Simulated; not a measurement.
# F_O (0) in a 72-atom cell of LaOF (P4/nmm), part 2 of 3

One charge state (0) of a antisite in LaOF (P4/nmm), run in a cell of 72 host atoms with 1 O taken out and 1 F put in.

Plane-wave PAW DFT, PBEsol and r2SCAN; relaxation and single points of a defect supercell.

So far: The starting structure; Geometry, PBEsol.

## Step 2: Geometry, PBEsol (continued)

Level of this step: plane-wave PAW DFT, PBEsol; relaxation of all atoms of a defect supercell.

Step by step:

```
step  energy less that of the first step (eV)  largest force component (eV/Å)
   1                                   0.0000                          1.7977
   2                                  -0.5070                          2.1982
   3                                  -1.1360                          0.2863
   4                                  -0.7493                          1.0010
   5                                  -1.1907                          0.1118
   6                                  -1.2023                          0.2003
   7                                  -0.7419                          1.0542
   8                                  -1.2308                          0.1486
   9                                  -1.1541                          0.6266
  10                                  -1.2436                          0.0388
  11                                  -1.2450                          0.0366
  12                                  -1.2456                          0.0188
```

Relaxation steps 4, 7, 9 were tried and not accepted.

The atoms that moved most (Å, from the sites as typed, ahead of the random displacement, the mean shift of all atoms taken out):

```
atom      dx      dy      dz  length
La42  -0.008   0.103  -0.057   0.118
 F72   0.000   0.114  -0.011   0.115
 F68  -0.100   0.000   0.033   0.105
 F33   0.095   0.002   0.030   0.100
La39   0.067  -0.043   0.056   0.097
La38  -0.056  -0.049   0.056   0.093
 F35   0.011  -0.083   0.029   0.088
 O47  -0.023   0.035  -0.074   0.085
```

The largest force component ends at 0.0188 eV/Å, within the tolerance of 0.02 eV/Å. The energy fell by 1.25 eV, counted from the randomly displaced start.

Neighbours of F45 at the end:

```
atom  distance (Å)
La42         2.423
La41         2.461
La38         2.485
La39         2.495
 O46         2.754
 O48         2.767
 F54         2.772
 O47         2.880
 O12         2.889
 F72         2.937
```

## Step 3: Single point

The relaxed structure is kept and the sampling changed to a 2×2×2 shifted mesh. This run also reports how far each state near the gap is spread, and the spin density at the nuclei.

The sampling is now a 2×2×2 shifted mesh.

Contents of q0_M1.point/input.yaml:

```yaml
crystal:
  checkpoint: "../q0_M1.relax.run"
  host: checkpoint
basis:
  ecutwfc: 420
  xc_grid: 2
hamiltonian:
  xc: pbesol
kpoints:
  mp_grid: { grid: [2, 2, 2], shift: [0.5, 0.5, 0.5] }
magnetization:
  spin_polarized: true
  initial_magnetization: 1
  spin_locking: { lock_magnetization: hard }
scf:
  occupations: { method: fermi_dirac, width: 0.01 }
  max_iter: 100
output:
  forces: true
  eigenvalues: true
  charged_corrections:
    epsilon: [3.78, 3.78, 3.33]
    static_epsilon: [17.99, 17.99, 12.96]
    defect_position: [0.666667, 0.666667, 0.25]
  eigenstates: { localisation: true }
  populations: true
  efg: {}
  band_densities: [{ bands: [v1, v1] }, { bands: [c1, c1] }]
  write_density: true
  write_potential: true
  volumetric_format: npy
checkpoint:
  read: "../q0_M1.relax.run"
  write: "../q0_M1.point.run"
  compress: false
  write_wavefunctions: false
  write_every: 100000
```

The run is started by

```sh
$ dft run input.yaml --threads 4 --pin off --max-ram 7536MiB --backend cpu --events-out ev --progress --plain --runs-dir out
```

Numbers of over 12 decimals in the logs are rounded to 6 here.

What it wrote:

```text
[...]
crystal.checkpoint: the structure is that of <dir>, a `relax` run, at its step 12: its result, under pbesol at a charge of 0 e; 72 atoms read, 0 with a starting moment; crystal.structure_sha256 for this input is
La: projections on atomic orbitals take those of the free atom [Kr 4d10] 4f0 5s2 5p6 5d1 6s2, of charge +0.00 (hamiltonian.pseudopotentials.projection_atoms); the dataset's partial waves leave at most 1.9e-5 of an orbital's norm unspanned inside its sphere
La: output.efg is read without spin–orbit coupling, which moves field gradients at and beside such atoms by some per cent and up to a factor of two; PAW files take it under magnetization.noncollinear and magnetization.spin_orbit
[...]
Crystal: 72 atoms, lattice volume = 1131.773 Å³
Basis set: ecut = 420 eV, 22109 PW (Γ), exchange–correlation on 128×160×160 points (8 copies of the dense FFT grid, shifted against one another)
Bands: 361, of which v1, the nominal top of the filled ones, is band 289 counted from 1 (288 counted from 0)
Symmetry: 1 space group operations
[...]
k-points: 4 of 8 (time reversal used)
[...]
Stability of the state it starts from, as read at its close in the collinear treatment: not read negative (Ritz values of 1 − χ₀K, real part plus size of imaginary part, from 1.2 to 1.6, by its mixing steps under no symmetry); [...]
Starting moments: Σ|m| = 1 μB on 72 of 72 sites; this step starts from the density that it was given
[...]
iter 1 solved again at ethr=2.31e-7 eV; its pass at ethr=3.10e-3 eV (dr2=1.33e-3 eV) is discarded
[...]
SCF iter   7: F=-180930.893972 eV  HF=-180930.893972 eV  |F-HF|=8.03e-9  |Δ(HF+E_count)|=   4.09e-8  Δρ=5.16e-7 (↑4.53e-7 ↓5.16e-7)  dr2=1.40e-8  dr2_m=2.51e-10  M=1.000 μB ∫|m|=1.022 μB  ethr=1.73e-11  ⟨swp⟩=9.5  Hψ=16714  notcnv=0
SCF 1 converged in 7 iterations: F = -180930.893972 eV  dr2 = 1.40e-8
[...]
SCF converged after 7 iterations
[...]
Magnetization: 1.0000 μB (289.0000 up, 288.0000 down)
Absolute magnetization: 1.0237 μB (∫|ρ↑−ρ↓|, with the PAW one-centre terms)
[...]
Per-site moments (μB) at R_I (Å): [(0.036630, 0.980986), (0.035269, 0.982474), (0.00121433, 0.972875), [... 69 left out ...]
Free energy (F): -180930.893972 eV
[...]
Internal energy: -180930.893972 eV  (E = F + TS)
E sigma→0 (E₀):  -180930.893972 eV
Fermi energy:    12.660833 (↑ 12.669712, ↓ 10.562290) eV
[...]
--- Forces (eV/Å), atoms counted from 1 ---
  atom   1  La    -0.01154921    -0.00181713    -0.01160045
  atom   2  La     0.00802044    -0.01018251    -0.01091572
  [... 9 atoms left out ...]
  atom  12  O     -0.00541718     0.00079920     0.00515733
  [... 25 atoms left out ...]
  atom  38  La    -0.01597671    -0.00205657    -0.01670340
  atom  39  La     0.00720548     0.01194834    -0.01199095
  [... 1 atom left out ...]
  atom  41  La     0.00100468    -0.00886604    -0.01736326
  atom  42  La    -0.00350943     0.02214476    -0.00956885
  [... 2 atoms left out ...]
  atom  45  F      0.00340984    -0.00608637     0.00503478
  atom  46  O      0.00490512    -0.00919981     0.01193273
  atom  47  O      0.01404720     0.00025084     0.01586982
  atom  48  O     -0.00730781    -0.00772794     0.01634459
  [... 5 atoms left out ...]
  atom  54  F      0.00026332    -0.00395775    -0.00276910
  [... 18 atoms left out ...]
  max |Σ_I F_I| component: 1.39e-4 eV/Å
--- PAW observables at the nuclei: V_zz in 10²¹ V/m², potentials from the cell's mean, atoms counted from 1 ---
  [... 22 lines on atoms farther from the defect left out ...]
  atom  12  O  V_zz =    -1.020653   η = 0.4209   by run symmetry: allowed
            electrostatic potential = -626.861061 V   contact ρ = 2144.242717 e/Å³   contact ρ_s (e/Å³): all electrons +0.006726, valence +0.027309
  [... 50 lines on atoms farther from the defect left out ...]
  atom  38  La V_zz =    +6.432541   η = 0.3918   by run symmetry: allowed
[...]
atom  39  La V_zz =    +6.387876   η = 0.3684   by run symmetry: allowed
[...]
atom  41  La V_zz =    +6.553227   η = 0.4758   by run symmetry: allowed
[...]
atom  42  La V_zz =    +4.470349   η = 0.2982   by run symmetry: allowed
[...]
atom  45  F  V_zz =    -0.541314   η = 0.3196   by run symmetry: allowed
[...]
atom  46  O  V_zz =    -0.266041   η = 0.6741   by run symmetry: allowed
[...]
atom  47  O  V_zz =    -0.987621   η = 0.4166   by run symmetry: allowed
[...]
atom  48  O  V_zz =    +0.226069   η = 0.7924   by run symmetry: allowed
[...]
atom  54  F  V_zz =    +0.358716   η = 0.3964   by run symmetry: allowed
[...]
--- Band table (eV; the first three rows and the last of 8) ---
[...]
[... further k-points left out ...]
--- Löwdin populations: 72 sites ---
  site symbol       q [e]    m [muB]
     0     La     10.0670     0.1309
     1     La     10.0580     0.1233
  [... 9 atoms left out ...]
    11      O      6.4951     0.0085
  [... 25 atoms left out ...]
    37     La     10.0406     0.1533
    38     La     10.0411     0.1468
  [... 1 atom left out ...]
    40     La     10.0588     0.1451
    41     La     10.0105     0.0096
  [... 2 atoms left out ...]
    44      F      7.3277     0.0049
    45      O      6.5246     0.0006
    46      O      6.4940     0.0084
    47      O      6.5252     0.0005
  [... 5 atoms left out ...]
    53      F      7.4372     0.0002
  [... 18 atoms left out ...]
  spilling = 0.002129 (of n_electrons = 577.000000)
--- Band densities, each state counted as filled ---
  window                                       electrons  max residual (eV)  cut levels
  bands: [v1, v1]                    1.000000 + 1.000000             3.0e-4           0
  bands: [c1, c1]                    1.000000 + 1.000000             3.1e-4           0
```

Run time: 4.8 min. Hardware: 4 threads of Intel Xeon Platinum 8259CL at 2.50GHz (Skylake/Cascade Lake), shared host; peak memory 5.6 GiB; 19 min of CPU time.

Under PBEsol at a 2×2×2 shifted mesh the largest force component on this structure is 0.03 eV/Å.

From eigenstates.tsv, first k-point; energies on the run's zero. The participation number counts the atoms that a state is spread over, of 72; bands count from 0.

```
spin  band  energy (eV)  occupation  participation  largest share on  share
down   282        7.994        1.00           12.1               O66   0.12
down   283        8.023        1.00           24.0               O25   0.07
down   284        8.053        1.00           13.5               O10   0.14
down   285        8.092        1.00           16.9               O10   0.12
down   286        8.171        1.00           18.8               O26   0.07
down   287        8.184        1.00           19.7               O65   0.08
down   288       12.909        0.00           43.1              La38   0.05
down   289       12.918        0.00           49.2              La38   0.04
down   290       13.001        0.00           50.1              La42   0.04
down   291       13.016        0.00           52.5              La57   0.04
down   292       13.036        0.00           47.8              La42   0.06
  up   283        8.021        1.00           23.2               O25   0.07
  up   284        8.048        1.00           13.2               O10   0.14
  up   285        8.085        1.00           16.4               O10   0.13
  up   286        8.170        1.00           18.6               O26   0.07
  up   287        8.182        1.00           19.1               O65   0.08
  up   288       12.438        1.00           17.8              La38   0.08
  up   289       12.906        0.00           46.4              La38   0.05
  up   290       12.959        0.00           47.9              La42   0.05
  up   291       12.999        0.00           47.7              La42   0.05
  up   292       13.027        0.00           50.0              La42   0.05
  up   293       13.070        0.00           42.1              La39   0.06
```

Under PBEsol at the first k-point of a 2×2×2 shifted mesh, the highest filled state is spin up, spread over 18 of 72 atoms, and the lowest empty one, 0.47 eV above it, is spin up, spread over 46 of 72 atoms.

Löwdin populations of the atoms near the centre, and their excess over far atoms of the same element, which can also hold differences between inequivalent host sites (the log counts sites from 0):

```
atom  distance from the centre (Å)  electrons  excess
 F45                          0.07      7.328  -0.089
La41                          2.45     10.059   0.019
La38                          2.46     10.041   0.001
La39                          2.46     10.041   0.001
La42                          2.49     10.011  -0.029
 O46                          2.78      6.525   0.025
 O48                          2.80      6.525   0.026
 F54                          2.82      7.437   0.021
```

The largest moments in the atoms' spheres: La38 0.05, La41 0.04, La39 0.04, La1 0.04, La2 0.04, La59 0.03 μB.

Isotropic hyperfine couplings from the contact spin densities (Fermi contact term with core polarisation, no dipolar part), the largest:

```
atom  isotope  distance from the centre (Å)  contact spin density (e/Å³)  A (MHz)
 F72      19F                          2.89                       0.0592     36.9
 F35      19F                          5.06                       0.0405     25.3
 F33      19F                          4.14                       0.0378     23.5
 F68      19F                          4.14                       0.0357     22.3
 F45      19F                          0.07                       0.0310     19.4
La40    139La                          4.66                        0.161     15.2
 La6    139La                          4.71                        0.158     14.9
 La4    139La                          6.18                        0.133     12.6
La41    139La                          2.45                       -0.101     -9.5
La42    139La                          2.49                       0.0958      9.0
```

Spin density in the ac plane at fractional y = 0.667, through the centre, with atoms of La and F and O within 0.45 Å of it.

Ten even steps from '_' (-0.01 × 1e-2 e/Å³) to '@' (4.05 × 1e-2 e/Å³), each cell a mean:
```
__________________________________________________
__________________________________________________
__________________________________________________
__________________________________________________
__________________________________________________
__________________________________________________
__________________________________________________
__________________________________________________
__________________________________________________
__________________________________________________
__________________________________________________
________________________________--::______________
________________________________--::______________
________________________::::..____________________
______________________::@@##--..________....______
______________________..****::..________..________
__________________________________________________
________________________________--::______________
________..________________________..______________
______..::________________________________________
______..::..______________________________________
__________________________________________________
__________________________________________________
__________________________________________________
```
Columns run along a (9.0 Å), rows up along c (11.6 Å). Atoms in or near the plane, at fractional coordinates: La at (0.16, 0.14), F at (0.67, 0.25), F at (0.67, 0.01), La at (0.17, 0.64), O at (0.67, 0.75), F at (0.68, 0.50).

Electrostatic potential energy in the ac plane at fractional y = 0.667, through the centre, with atoms of La and F and O within 0.45 Å of it. With pseudopotentials it is smooth inside the atoms' cores, unlike the true potential.

Values in eV, 13 rows by 16 columns, each cell a mean:
```
 12  13  13  13  13  12   9   6   8   9  -7  -2  10   7   7  10
 11  13  13  13  12   9  -1 -13  -6   7  12  11   4  -9  -9   4
 12  12  11  11  13  11   5  -2   2   6  -9  -4   7   1   1   8
 10  -2 -15 -12   4  11  12  12  12   6 -20 -13  11  12  12  12
  5 -24 -20 -27 -12   9  13  13  12  12  12  12  12  12  13  12
  9  -3 -17 -13   3  11  13  13  12  12   3   5  12  13  13  13
 13  12  10  11  12  11  11  11  11   7 -26 -23   9  11  11  12
 11  13  13  13  12   9   2  -5   1   9   9   9   8   1   0   7
 11  13  13  13  12   9  -2 -12  -3   8  10  10   6  -4  -5   5
 12   9   4   6  11  11   9   8   9   4 -26 -21   9  10  10  11
  7 -17 -24 -25  -5  10  13  13  12  11  -2   1  12  13  13  13
  6 -19 -24 -26  -7  10  13  13  12  12  12  12  12  12  13  12
 12   7   2   4   9  12  13  13  13   6 -22 -15  11  13  13  13
```
Columns run along a (9.0 Å; values clipped at the 3rd and 97th percentile), rows up along c (11.6 Å). Atoms in or near the plane, at fractional coordinates: La at (0.16, 0.14), F at (0.67, 0.25), F at (0.67, 0.01), La at (0.17, 0.64), O at (0.67, 0.75), F at (0.68, 0.50).

[end of part 2 of 3]

[Logs are printed without paths, hosts, clocks, repeated set-up lines and the standing remarks that a program may print on its own settings, such as how far it seeks lower states.]

[Hosts, paths, dates, database ids (printed as entryN), source tags and the programs' standing remarks are cut or masked in the printed files.]

[A defect's name tells the site on which it was built; relaxed atoms can leave that site.]

[For some hosts the program warned that the k-mesh of the response run may be too coarse for force constants and the static dielectric constant; such warnings are not shown here.]
